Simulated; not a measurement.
# Charge state +1 of B_Al in AlN (P6_3mc)

How does the lattice of AlN (P6_3mc) respond to B_Al at charge +1, and which states lie at the filling edge? The model is a cell of 72 host atoms with 1 Al taken out and 1 B put in.

Method: plane-wave PAW DFT, r2SCAN; relaxation and single points of a defect supercell at fixed charge in a uniform background.

## Step 1: Set-up

The cell holds 72 atoms: 35 Al, 36 N and 1 B. Its edges and angles: a = 9.320 Å, b = 9.320 Å, c = 9.956 Å, α = 90.0°, β = 90.0°, γ = 120.0°. It derives from AlN (space group P6_3mc). Nearest the centre at fractional (0.444, 0.556, 0.500): B34 at 0.00 Å, N11 at 1.89 Å, N43 at 1.89 Å, N35 at 1.89 Å, N40 at 1.90 Å, Al9 at 3.07 Å, Al13 at 3.07 Å, Al41 at 3.07 Å. The cell carries charge +1.

As a file:

```xyz
72
Lattice="9.3196 0.0000 0.0000 -4.6598 8.0710 0.0000 0.0000 0.0000 9.9565" Properties=species:S:1:pos:R:3 pbc="T T T"
Al    1.5533    0.8968    2.4852
Al    0.0000    1.7936    4.9743
N     1.5533    0.8968    4.3848
N     0.0000    1.7936    1.8957
Al    1.5533    0.8968    7.4634
Al    0.0000    1.7936    9.9525
N     1.5533    0.8968    9.3631
N     0.0000    1.7936    6.8739
Al    0.0000    3.5871    2.4852
Al   -1.5533    4.4839    4.9743
N     0.0000    3.5871    4.3848
N    -1.5533    4.4839    1.8957
Al    0.0000    3.5871    7.4634
Al   -1.5533    4.4839    9.9525
N     0.0000    3.5871    9.3631
N    -1.5533    4.4839    6.8739
Al   -1.5533    6.2774    2.4852
Al   -3.1065    7.1742    4.9743
N    -1.5533    6.2774    4.3848
N    -3.1065    7.1742    1.8957
Al   -1.5533    6.2774    7.4634
Al   -3.1065    7.1742    9.9525
N    -1.5533    6.2774    9.3631
N    -3.1065    7.1742    6.8739
Al    4.6598    0.8968    2.4852
Al    3.1065    1.7936    4.9743
N     4.6598    0.8968    4.3848
N     3.1065    1.7936    1.8957
Al    4.6598    0.8968    7.4634
Al    3.1065    1.7936    9.9525
N     4.6598    0.8968    9.3631
N     3.1065    1.7936    6.8739
Al    3.1065    3.5871    2.4852
B     1.5533    4.4839    4.9743
N     3.1065    3.5871    4.3848
N     1.5533    4.4839    1.8957
Al    3.1065    3.5871    7.4634
Al    1.5533    4.4839    9.9525
N     3.1065    3.5871    9.3631
N     1.5533    4.4839    6.8739
Al    1.5533    6.2774    2.4852
Al    0.0000    7.1742    4.9743
N     1.5533    6.2774    4.3848
N     0.0000    7.1742    1.8957
Al    1.5533    6.2774    7.4634
Al    0.0000    7.1742    9.9525
N     1.5533    6.2774    9.3631
N     0.0000    7.1742    6.8739
Al    7.7663    0.8968    2.4852
Al    6.2130    1.7936    4.9743
N     7.7663    0.8968    4.3848
N     6.2130    1.7936    1.8957
Al    7.7663    0.8968    7.4634
Al    6.2130    1.7936    9.9525
N     7.7663    0.8968    9.3631
N     6.2130    1.7936    6.8739
Al    6.2130    3.5871    2.4852
Al    4.6598    4.4839    4.9743
N     6.2130    3.5871    4.3848
N     4.6598    4.4839    1.8957
Al    6.2130    3.5871    7.4634
Al    4.6598    4.4839    9.9525
N     6.2130    3.5871    9.3631
N     4.6598    4.4839    6.8739
Al    4.6598    6.2774    2.4852
Al    3.1065    7.1742    4.9743
N     4.6598    6.2774    4.3848
N     3.1065    7.1742    1.8957
Al    4.6598    6.2774    7.4634
Al    3.1065    7.1742    9.9525
N     4.6598    6.2774    9.3631
N     3.1065    7.1742    6.8739
```

Screening for the image-charge correction: ε∞ = (4.49, 4.49, 4.72), ε0 = (8.15, 8.15, 9.65), computed on the host (DFPT, PBEsol, on the r2SCAN cell), and a cell off the functional's own equilibrium shifts the ionic part.

The cell's shortest repeat is 9.3 Å.

Spin is on, and the cell's moment is fixed at 1 μB.

## Step 2: Relaxing the atoms, r2SCAN

Random displacements of about 0.05 Å break the site symmetry at the start, so that the relaxation can reach a distorted minimum if there is one. Forces are taken at one point at (¼, ¼, ¼). The cell holds 1 electron fewer than the neutral one, with a uniform background that keeps it neutral on the whole. The electron count is odd, so at least one spin is unpaired; this run locks the moment at 1 μB.

The input, qp1_M1.relax/input.yaml:

```yaml
crystal:
  lattice:
    - [9.31956554, 9.0e-08, 0.0]
    - [-4.65978284, 8.07098046, 0.0]
    - [0.0, 0.0, 9.95647772]
  atoms:
    - { symbol: Al, position: [0.22222222, 0.11111111, 0.24960167] }
    - { symbol: Al, position: [0.11111111, 0.22222222, 0.49960167] }
    - { symbol: "N", position: [0.22222222, 0.11111111, 0.44039833] }
    - { symbol: "N", position: [0.11111111, 0.22222222, 0.19039833] }
    - { symbol: Al, position: [0.22222222, 0.11111111, 0.74960167] }
    - { symbol: Al, position: [0.11111111, 0.22222222, 0.99960167] }
    - { symbol: "N", position: [0.22222222, 0.11111111, 0.94039833] }
    - { symbol: "N", position: [0.11111111, 0.22222222, 0.69039833] }
    - { symbol: Al, position: [0.22222222, 0.44444444, 0.24960167] }
    - { symbol: Al, position: [0.11111111, 0.55555556, 0.49960167] }
    - { symbol: "N", position: [0.22222222, 0.44444444, 0.44039833] }
    - { symbol: "N", position: [0.11111111, 0.55555556, 0.19039833] }
    - { symbol: Al, position: [0.22222222, 0.44444444, 0.74960167] }
    - { symbol: Al, position: [0.11111111, 0.55555556, 0.99960167] }
    - { symbol: "N", position: [0.22222222, 0.44444444, 0.94039833] }
    - { symbol: "N", position: [0.11111111, 0.55555556, 0.69039833] }
    - { symbol: Al, position: [0.22222222, 0.77777778, 0.24960167] }
    - { symbol: Al, position: [0.11111111, 0.88888889, 0.49960167] }
    - { symbol: "N", position: [0.22222222, 0.77777778, 0.44039833] }
    - { symbol: "N", position: [0.11111111, 0.88888889, 0.19039833] }
    - { symbol: Al, position: [0.22222222, 0.77777778, 0.74960167] }
    - { symbol: Al, position: [0.11111111, 0.88888889, 0.99960167] }
    - { symbol: "N", position: [0.22222222, 0.77777778, 0.94039833] }
    - { symbol: "N", position: [0.11111111, 0.88888889, 0.69039833] }
    - { symbol: Al, position: [0.55555556, 0.11111111, 0.24960167] }
    - { symbol: Al, position: [0.44444444, 0.22222222, 0.49960167] }
    - { symbol: "N", position: [0.55555556, 0.11111111, 0.44039833] }
    - { symbol: "N", position: [0.44444444, 0.22222222, 0.19039833] }
    - { symbol: Al, position: [0.55555556, 0.11111111, 0.74960167] }
    - { symbol: Al, position: [0.44444444, 0.22222222, 0.99960167] }
    - { symbol: "N", position: [0.55555556, 0.11111111, 0.94039833] }
    - { symbol: "N", position: [0.44444444, 0.22222222, 0.69039833] }
    - { symbol: Al, position: [0.55555556, 0.44444444, 0.24960167] }
    - { symbol: B, position: [0.44444444, 0.55555556, 0.49960167] }
    - { symbol: "N", position: [0.55555556, 0.44444444, 0.44039833] }
    - { symbol: "N", position: [0.44444444, 0.55555556, 0.19039833] }
    - { symbol: Al, position: [0.55555556, 0.44444444, 0.74960167] }
    - { symbol: Al, position: [0.44444444, 0.55555556, 0.99960167] }
    - { symbol: "N", position: [0.55555556, 0.44444444, 0.94039833] }
    - { symbol: "N", position: [0.44444444, 0.55555556, 0.69039833] }
    - { symbol: Al, position: [0.55555556, 0.77777778, 0.24960167] }
    - { symbol: Al, position: [0.44444444, 0.88888889, 0.49960167] }
    - { symbol: "N", position: [0.55555556, 0.77777778, 0.44039833] }
    - { symbol: "N", position: [0.44444444, 0.88888889, 0.19039833] }
    - { symbol: Al, position: [0.55555556, 0.77777778, 0.74960167] }
    - { symbol: Al, position: [0.44444444, 0.88888889, 0.99960167] }
    - { symbol: "N", position: [0.55555556, 0.77777778, 0.94039833] }
    - { symbol: "N", position: [0.44444444, 0.88888889, 0.69039833] }
    - { symbol: Al, position: [0.88888889, 0.11111111, 0.24960167] }
    - { symbol: Al, position: [0.77777778, 0.22222222, 0.49960167] }
    - { symbol: "N", position: [0.88888889, 0.11111111, 0.44039833] }
    - { symbol: "N", position: [0.77777778, 0.22222222, 0.19039833] }
    - { symbol: Al, position: [0.88888889, 0.11111111, 0.74960167] }
    - { symbol: Al, position: [0.77777778, 0.22222222, 0.99960167] }
    - { symbol: "N", position: [0.88888889, 0.11111111, 0.94039833] }
    - { symbol: "N", position: [0.77777778, 0.22222222, 0.69039833] }
    - { symbol: Al, position: [0.88888889, 0.44444444, 0.24960167] }
    - { symbol: Al, position: [0.77777778, 0.55555556, 0.49960167] }
    - { symbol: "N", position: [0.88888889, 0.44444444, 0.44039833] }
    - { symbol: "N", position: [0.77777778, 0.55555556, 0.19039833] }
    - { symbol: Al, position: [0.88888889, 0.44444444, 0.74960167] }
    - { symbol: Al, position: [0.77777778, 0.55555556, 0.99960167] }
    - { symbol: "N", position: [0.88888889, 0.44444444, 0.94039833] }
    - { symbol: "N", position: [0.77777778, 0.55555556, 0.69039833] }
    - { symbol: Al, position: [0.88888889, 0.77777778, 0.24960167] }
    - { symbol: Al, position: [0.77777778, 0.88888889, 0.49960167] }
    - { symbol: "N", position: [0.88888889, 0.77777778, 0.44039833] }
    - { symbol: "N", position: [0.77777778, 0.88888889, 0.19039833] }
    - { symbol: Al, position: [0.88888889, 0.77777778, 0.74960167] }
    - { symbol: Al, position: [0.77777778, 0.88888889, 0.99960167] }
    - { symbol: "N", position: [0.88888889, 0.77777778, 0.94039833] }
    - { symbol: "N", position: [0.77777778, 0.88888889, 0.69039833] }
  host:
    repeats: [3, 3, 2]
    atoms:
      - { symbol: Al, position: [0.66666667, 0.33333333, 0.49920333] }
      - { symbol: Al, position: [0.33333333, 0.66666667, 0.99920333] }
      - { symbol: "N", position: [0.66666667, 0.33333333, 0.88079667] }
      - { symbol: "N", position: [0.33333333, 0.66666667, 0.38079667] }
total_charge: 1
basis:
  ecutwfc: 500
  xc_grid: 2
hamiltonian:
  xc: r2scan
  pseudopotentials: { kind: paw, paw: { folder: soft_1 } }
kpoints:
  mp_grid: { grid: [1, 1, 1], shift: [0.25, 0.25, 0.25] }
magnetization:
  spin_polarized: true
  initial_magnetization: 1
  spin_locking: { lock_magnetization: hard }
scf:
  occupations: { method: fixed }
  max_iter: 100
output:
  forces: true
  charged_corrections:
    epsilon: [4.49, 4.49, 4.72]
    static_epsilon: [8.15, 8.15, 9.65]
    defect_position: [0.444444, 0.555556, 0.499602]
relax:
  f_tol: 0.02
  max_steps: 80
  random_displacement: { amplitude: 0.05, seed: 2512 }
checkpoint:
  write: "../qp1_M1.relax.run"
  compress: false
  write_wavefunctions: true
  write_every: 100000
```

Launch:

```bash
$ dft run input.yaml --threads 4 --pin off --max-ram 7536MiB --backend cpu --events-out ev --progress --plain --runs-dir out
```

Numbers of over 12 decimals in the logs are rounded to 6 here.

The program printed:

```text
[... repeated set-up lines and file paths are left out, and long positions are rounded to six places ...]
Warning: This run holds its total moment fixed (magnetization.spin_locking.lock_magnetization: hard) and mixes its density by anderson or broyden (scf.mixing.algorithm, typed or taken by auto). [...]
Engine: dft, aarch64-unknown-linux-gnu
Pseudopotentials: kind: paw
Pseudopotential: Al, paw, valence charge 3, recommended cutoff 500 eV (meta_gga), soft_1/Al.paw
Pseudopotential: N, paw, valence charge 5, recommended cutoff 500 eV (meta_gga), soft_1/N.paw
Pseudopotential: B, paw, valence charge 3, recommended cutoff 500 eV (meta_gga), soft_1/B.paw
Functional definition: r2SCAN
  parameter k0 = 0.174
  parameter k1 = 0.065
  parameter a1 = 4.9479
  exchange = r2scan_x(k0 = k0, k1 = k1, a1 = a1)
  correlation = r2scan_c
Crystal: 72 atoms, lattice volume = 748.907 Å³
Basis set: ecut = 500 eV, 18913 PW (Γ), exchange–correlation on 144×144×150 points (8 copies of the dense FFT grid, shifted against one another)
Bands: 216, of which v1, the nominal top of the filled ones, is band 144 counted from 1 (143 counted from 0)
Symmetry: 1 space group operations
k-points: 1
Non-local potential: Al, projectors of the file, l = 0: 2, l = 1: 2, l = 2: 1
Non-local potential: N, projectors of the file, l = 0: 2, l = 1: 2, l = 2: 1
Non-local potential: B, projectors of the file, l = 0: 2, l = 1: 2, l = 2: 1
PAW form: soft (Blöchl's): semilocal exchange-correlation on the pseudo side does not see the compensation charge
PAW frozen core: Al, regenerated for the run's functional (the file was generated under x = pbe(κ = 0.804, μ = 0.219515), c = pbe(β = 0.066725))
PAW frozen core: N, regenerated for the run's functional (the file was generated under x = pbe(κ = 0.804, μ = 0.219515), c = pbe(β = 0.066725))
PAW frozen core: B, regenerated for the run's functional (the file was generated under x = pbe(κ = 0.804, μ = 0.219515), c = pbe(β = 0.066725))
PAW one-centre angular grid: Al, 302 points (default); XC on 160 Gauss nodes
PAW one-centre angular grid: N, 302 points (default); XC on 160 Gauss nodes
PAW one-centre angular grid: B, 302 points (default); XC on 223 of its mesh's 2233 points in the sphere
Initial density: superposition of atomic densities (chi_scale 0.1, normalization cell, long waves kept (reshape's long-wave potential 0.15 eV rms))
Starting moments: Σ|m| = 1 μB on 72 of 72 sites
Initial wavefunctions: pseudopotential atomic-orbital guess
Functional: x = r2scan, c = r2scan; τ floored in thin density (d = 2e-4 eV/Å³)
SCF iter   1: F=—  HF=-33082.903910 eV  |F-HF|=—  |Δ(HF+E_count)|=         —  Δρ=6.94e-2 (↑6.92e-2 ↓6.94e-2)  dr2=1.78e2  dr2_τ=4.91e0  dr2_m=1.98e-1  M=1.000 μB ∫|m|=1.008 μB  β_m=1.20  ethr=3.10e-3  ⟨swp⟩=6.0  Hψ=1486  notcnv=0  defer=132
preconditioner: auto → Resta (q_TF=auto, 2.325 Å⁻¹)  ε∞=3.3  [insulator: Δε(μ)=0.109 eV  Ē_g=15.187 eV  n_scr=156 (ndim 8)  ℏωp=23.0 eV  f_vac=0.000  ε∞_Penn≈3.3]
spin=Collinear: Resta preconditioning applied to the charge; magnetization (m = ρ↑ − ρ↓) channel mixes plain (no charge-response kernel on spin).
SCF iter   2: F=—  HF=-33046.806956 eV  |F-HF|=—  |Δ(HF+E_count)|=    3.61e1  Δρ=3.56e-2 (↑3.56e-2 ↓3.51e-2)  dr2=4.69e1  dr2_τ=4.03e-1  dr2_m=9.89e-3  M=1.000 μB ∫|m|=1.145 μB  β_m=1.20  ethr=3.10e-3  ⟨swp⟩=3.0  Hψ=746  notcnv=0  defer=141  κ⁻¹=1.0e0(r=1)
SCF iter   3: F=—  HF=-33042.321869 eV  |F-HF|=—  |Δ(HF+E_count)|=    4.49e0  Δρ=1.86e-2 (↑1.77e-2 ↓1.86e-2)  dr2=6.19e0  dr2_τ=6.83e-2  dr2_m=5.57e-2  M=1.000 μB ∫|m|=1.267 μB  β_m=1.20  ethr=3.10e-3  ⟨swp⟩=3.5  Hψ=599  notcnv=0  defer=140  κ⁻¹=6.3e-2(r=2)
SCF iter   4: F=—  HF=-33042.883253 eV  |F-HF|=—  |Δ(HF+E_count)|=   5.61e-1  Δρ=1.25e-2 (↑1.25e-2 ↓1.24e-2)  dr2=2.49e0  dr2_τ=3.44e-2  dr2_m=1.59e-3  M=1.000 μB ∫|m|=1.219 μB  β_m=1.20  ethr=2.16e-3  ⟨swp⟩=2.0  Hψ=456  notcnv=0  defer=137  κ⁻¹=9.2e-3(r=3)
SCF iter   5: F=—  HF=-33043.101495 eV  |F-HF|=—  |Δ(HF+E_count)|=   2.18e-1  Δρ=5.04e-3 (↑3.48e-3 ↓5.04e-3)  dr2=4.35e-1  dr2_τ=6.02e-3  dr2_m=2.19e-2  M=1.000 μB ∫|m|=1.209 μB  β_m=1.20  ethr=8.69e-4  ⟨swp⟩=3.0  Hψ=412  notcnv=0  defer=141  κ⁻¹=1.3e-3(r=4)
SCF iter   6: F=—  HF=-33043.104753 eV  |F-HF|=—  |Δ(HF+E_count)|=   3.26e-3  Δρ=2.23e-3 (↑2.23e-3 ↓2.20e-3)  dr2=8.95e-2  dr2_τ=1.89e-3  dr2_m=9.90e-4  M=1.000 μB ∫|m|=1.184 μB  β_m=1.20  ethr=1.52e-4  ⟨swp⟩=2.0  Hψ=674  notcnv=0  defer=141  κ⁻¹=1.2e-3(r=5)
SCF iter   7: F=—  HF=-33043.122672 eV  |F-HF|=—  |Δ(HF+E_count)|=   1.79e-2  Δρ=8.30e-4 (↑6.92e-4 ↓8.30e-4)  dr2=1.09e-2  dr2_τ=2.34e-4  dr2_m=4.51e-4  M=1.000 μB ∫|m|=1.185 μB  β_m=1.20  ethr=3.12e-5  ⟨swp⟩=2.5  Hψ=517  notcnv=0  defer=141  κ⁻¹=1.1e-4(r=6)
SCF iter   8: F=—  HF=-33043.123820 eV  |F-HF|=—  |Δ(HF+E_count)|=   1.15e-3  Δρ=4.96e-4 (↑4.86e-4 ↓4.96e-4)  dr2=3.44e-3  dr2_τ=7.43e-5  dr2_m=3.53e-5  M=1.000 μB ∫|m|=1.188 μB  β_m=1.20  ethr=3.80e-6  ⟨swp⟩=3.0  Hψ=535  notcnv=0  defer=141  κ⁻¹=2.4e-5(r=7)
SCF iter   9: F=—  HF=-33043.123919 eV  |F-HF|=—  |Δ(HF+E_count)|=   9.92e-5  Δρ=2.56e-4 (↑2.46e-4 ↓2.56e-4)  dr2=1.03e-3  dr2_τ=1.74e-5  dr2_m=6.85e-6  M=1.000 μB ∫|m|=1.189 μB  β_m=1.20  ethr=1.20e-6  ⟨swp⟩=2.0  Hψ=435  notcnv=0  defer=141  κ⁻¹=3.8e-6(r=8)
[...]
relax step   7: F+E_penalty+E_count = -33046.67189335 eV  Δ(F+E_penalty+E_count) = -1.630e-4 eV  max|allowed force component| = 5.954e-3 eV/Å  Δτ_max = 0.0043 Å  (8 SCF iters, accepted)
NSCF: frozen V_eff on 1 k-points
the band table was solved once a step of the walk had ended and its energy, with any forces and stress, was formed, with the checks that follow a solve (2423 applications of the Hamiltonian). They found nothing against the state; [...]
iter 1 solved again at ethr=3.25e-12 eV; its pass at ethr=3.10e-3 eV (dr2=9.34e-9 eV) is discarded
SCF iter   1: F=—  HF=-33046.671893 eV  |F-HF|=—  |Δ(HF+E_count)|=         —  Δρ=6.22e-7 (↑6.22e-7 ↓5.72e-7)  dr2=9.35e-9  dr2_τ=1.07e-10  dr2_m=1.66e-10  M=1.000 μB ∫|m|=1.181 μB  β_m=1.20  ethr=3.25e-12  ⟨swp⟩=1.0  Hψ=1204  notcnv=0
SCF iter   2: F=-33046.671893 eV  HF=-33046.671893 eV  |F-HF|=1.85e-9  |Δ(HF+E_count)|=   1.67e-9  Δρ=4.35e-7 (↑4.25e-7 ↓4.35e-7)  dr2=4.87e-9  dr2_τ=3.63e-11  dr2_m=2.58e-11  M=1.000 μB ∫|m|=1.181 μB  ethr=3.25e-12  ⟨swp⟩=2.0  Hψ=727  notcnv=0
SCF 8 converged in 2 iterations: F = -33046.671893 eV  dr2 = 4.87e-9
NSCF: frozen V_eff on 1 k-points
the band table was solved once a step of the walk had ended and its energy, with any forces and stress, was formed, with the checks that follow a solve (1548 applications of the Hamiltonian). They found nothing against the state; [...]
SCF converged after 2 iterations
Stability not checked: this state was not tested for a lower state beside it, because the mixer in use, unlike msr1, does not test its closes by its own steps (another_mixer; see scf.mixing.algorithm and scf.lower_state_search)
Magnetization: 1.0000 μB (144.0000 up, 143.0000 down)
Absolute magnetization: 1.1845 μB (∫|ρ↑−ρ↓|, with the PAW one-centre terms)
Spin contamination: 0.0010 ħ² per cell (⟨S²⟩ above its minimum at these occupations)
Per-site moments (μB) at R_I (Å): [(8.43472072653869e-5, 0.778839), (6.852944334143552e-5, 0.772673), (0.014021, 0.772673), [... 69 left out ...]
Free energy (F): -33046.671893 eV
Harris-Foulkes:  -33046.671893 eV  (|F-HF|=1.85e-9)
Internal energy: -33046.671893 eV  (E = F + TS)
E sigma→0 (E₀):  -33046.671893 eV
Fermi energy:    6.560366 (↑ 6.560366, ↓ 6.539958) eV
--- Per-component energies (eV) ---
  E_band       = 374.749232
  E_kinetic    = 5659.967741
  E_local      = -7631.237358  (includes V_loc(G=0)·N_el)
  E_nonlocal   = 1563.907411
  E_hartree    = 2831.344154
  E_xc         = -3443.955271
  E_vxc        = -4227.743058  (∫ρ·V_xc dr)
  E_paw        = -21378.721495  (= ΣΔE_a)
  E_vpaw       = -879.177250  (= ΣTr[D̂ρ^β])
  E_aug_tail   = 0.000434  (compensation charges beyond the density's cutoff)
  E_vtau       = 226.342988  (kinetic-family band-sum trace: ∫τ·v_τ [+ j·A + Jᵃ·Aᵃ] dr)
  E_ewald      = -10644.790950
  E_core_change = -3.186559  (= ΣΔE_core)
  E_smearing   = -0.000000  (= −TS)
  E_closure    = -0.000000  (closes the sum)
  E_deformation_potential = 17.090309  (in the stress; not in F)
  Σ components = -33046.671893   (vs F -33046.671893, Δ=0.00e0)
--- Forces (eV/Å), atoms counted from 1 ---
  atom   1  Al     0.00013478     0.00064394     0.00047126
  atom   2  Al    -0.00024046     0.00088219    -0.00162776
  [... 6 atoms left out ...]
  atom   9  Al     0.00162535     0.00003790     0.00138469
  [... 1 atom left out ...]
  atom  11  N     -0.00243129    -0.00208752    -0.00122990
  [... 1 atom left out ...]
  atom  13  Al    -0.00097690    -0.00041660     0.00455669
  [... 20 atoms left out ...]
  atom  34  B      0.00149677     0.00148580     0.00031534
  atom  35  N      0.00068778    -0.00217509    -0.00235550
  [... 1 atom left out ...]
  atom  37  Al     0.00002346     0.00050806     0.00330473
  [... 2 atoms left out ...]
  atom  40  N      0.00035990     0.00056877    -0.00009471
  atom  41  Al    -0.00156211    -0.00429596     0.00592917
  [... 1 atom left out ...]
  atom  43  N      0.00147083     0.00430542    -0.00380069
  [... 1 atom left out ...]
  atom  45  Al    -0.00088026    -0.00050177     0.00223655
  [... 27 atoms left out ...]
  max |Σ_I F_I| component: 1.84e-3 eV/Å
--- Charged-cell corrections in eV (Makov–Payne, q = +1.000 e, ε = [8.150, 8.150, 9.650]) ---
  F (periodic)     = -33046.671893  (uncorrected; the corrections below are reported, never added to it)
  E_corr1          = +0.262777  (monopole, q²α_M/2ε̄L, of the cell on which ε is isotropic)
  F Makov-Payne    = -33046.409116  (F + E_corr1; no measured alignment; for a localised charge, not one spread in a band: unchecked)
  no potential alignment in this run, which stands beside a crystal: run the host's input off dft write-host-input, and read the two finished runs by dft place-levels (neither reads a slab, a wire or a sheet, whose cell leaves a vacuum)
--- Band table (eV) ---
  k-point 0 ↑: bands = ["-8.9660", "-8.6499", "-8.5023", "-8.4214", [... 208 left out ...] "17.6916", "17.7304", "17.8087", "17.9745"]
  k-point 0 ↓: bands = ["-8.9170", "-8.6108", "-8.4678", "-8.3831", [... 208 left out ...] "17.7048", "17.7424", "17.8247", "17.9945"]
--- Relaxed structure (7 steps of the walk, 7 accepted, 0 SCFs on fresh bases) ---
  F+E_penalty+E_count = -33046.67189335 eV   max|allowed force component| = 5.954e-3 eV/Å
  atoms:
    - { symbol: Al, position: [0.222012, 0.110890, 0.249677] }
    - { symbol: Al, position: [0.115821, 0.224679, 0.499878] }
    [... 6 atoms left out ...]
    - { symbol: Al, position: [0.226894, 0.446589, 0.252966] }
    [... 1 atom left out ...]
    - { symbol: N, position: [0.247173, 0.457325, 0.447834] }
    [... 1 atom left out ...]
    - { symbol: Al, position: [0.224180, 0.445284, 0.743566] }
    [... 20 atoms left out ...]
    - { symbol: B, position: [0.443798, 0.554512, 0.502201] }
    - { symbol: N, position: [0.542979, 0.456850, 0.448068] }
    [... 1 atom left out ...]
    - { symbol: Al, position: [0.554458, 0.445394, 0.743428] }
    [... 2 atoms left out ...]
    - { symbol: N, position: [0.444788, 0.555300, 0.670020] }
    - { symbol: Al, position: [0.553085, 0.772695, 0.253207] }
    [... 1 atom left out ...]
    - { symbol: N, position: [0.542792, 0.753243, 0.447871] }
    [... 1 atom left out ...]
    - { symbol: Al, position: [0.554490, 0.775375, 0.743333] }
    [... 27 atoms left out ...]
```

The job ended after 4.2 min (4 threads of Arm Neoverse V1, shared host; peak memory 2.7 GiB).

(Continued in part 2 of 2.)

[Logs are printed without paths, hosts, clocks, repeated set-up lines and the standing remarks that a program may print on its own settings, such as how far it seeks lower states.]

[Hosts, paths, dates, database ids (printed as entryN), source tags and the programs' standing remarks are cut or masked in the printed files.]

[A defect's name tells the site on which it was built; relaxed atoms can leave that site.]

[For some hosts the program warned that the k-mesh of the response run may be too coarse for force constants and the static dielectric constant; such warnings are not shown here.]
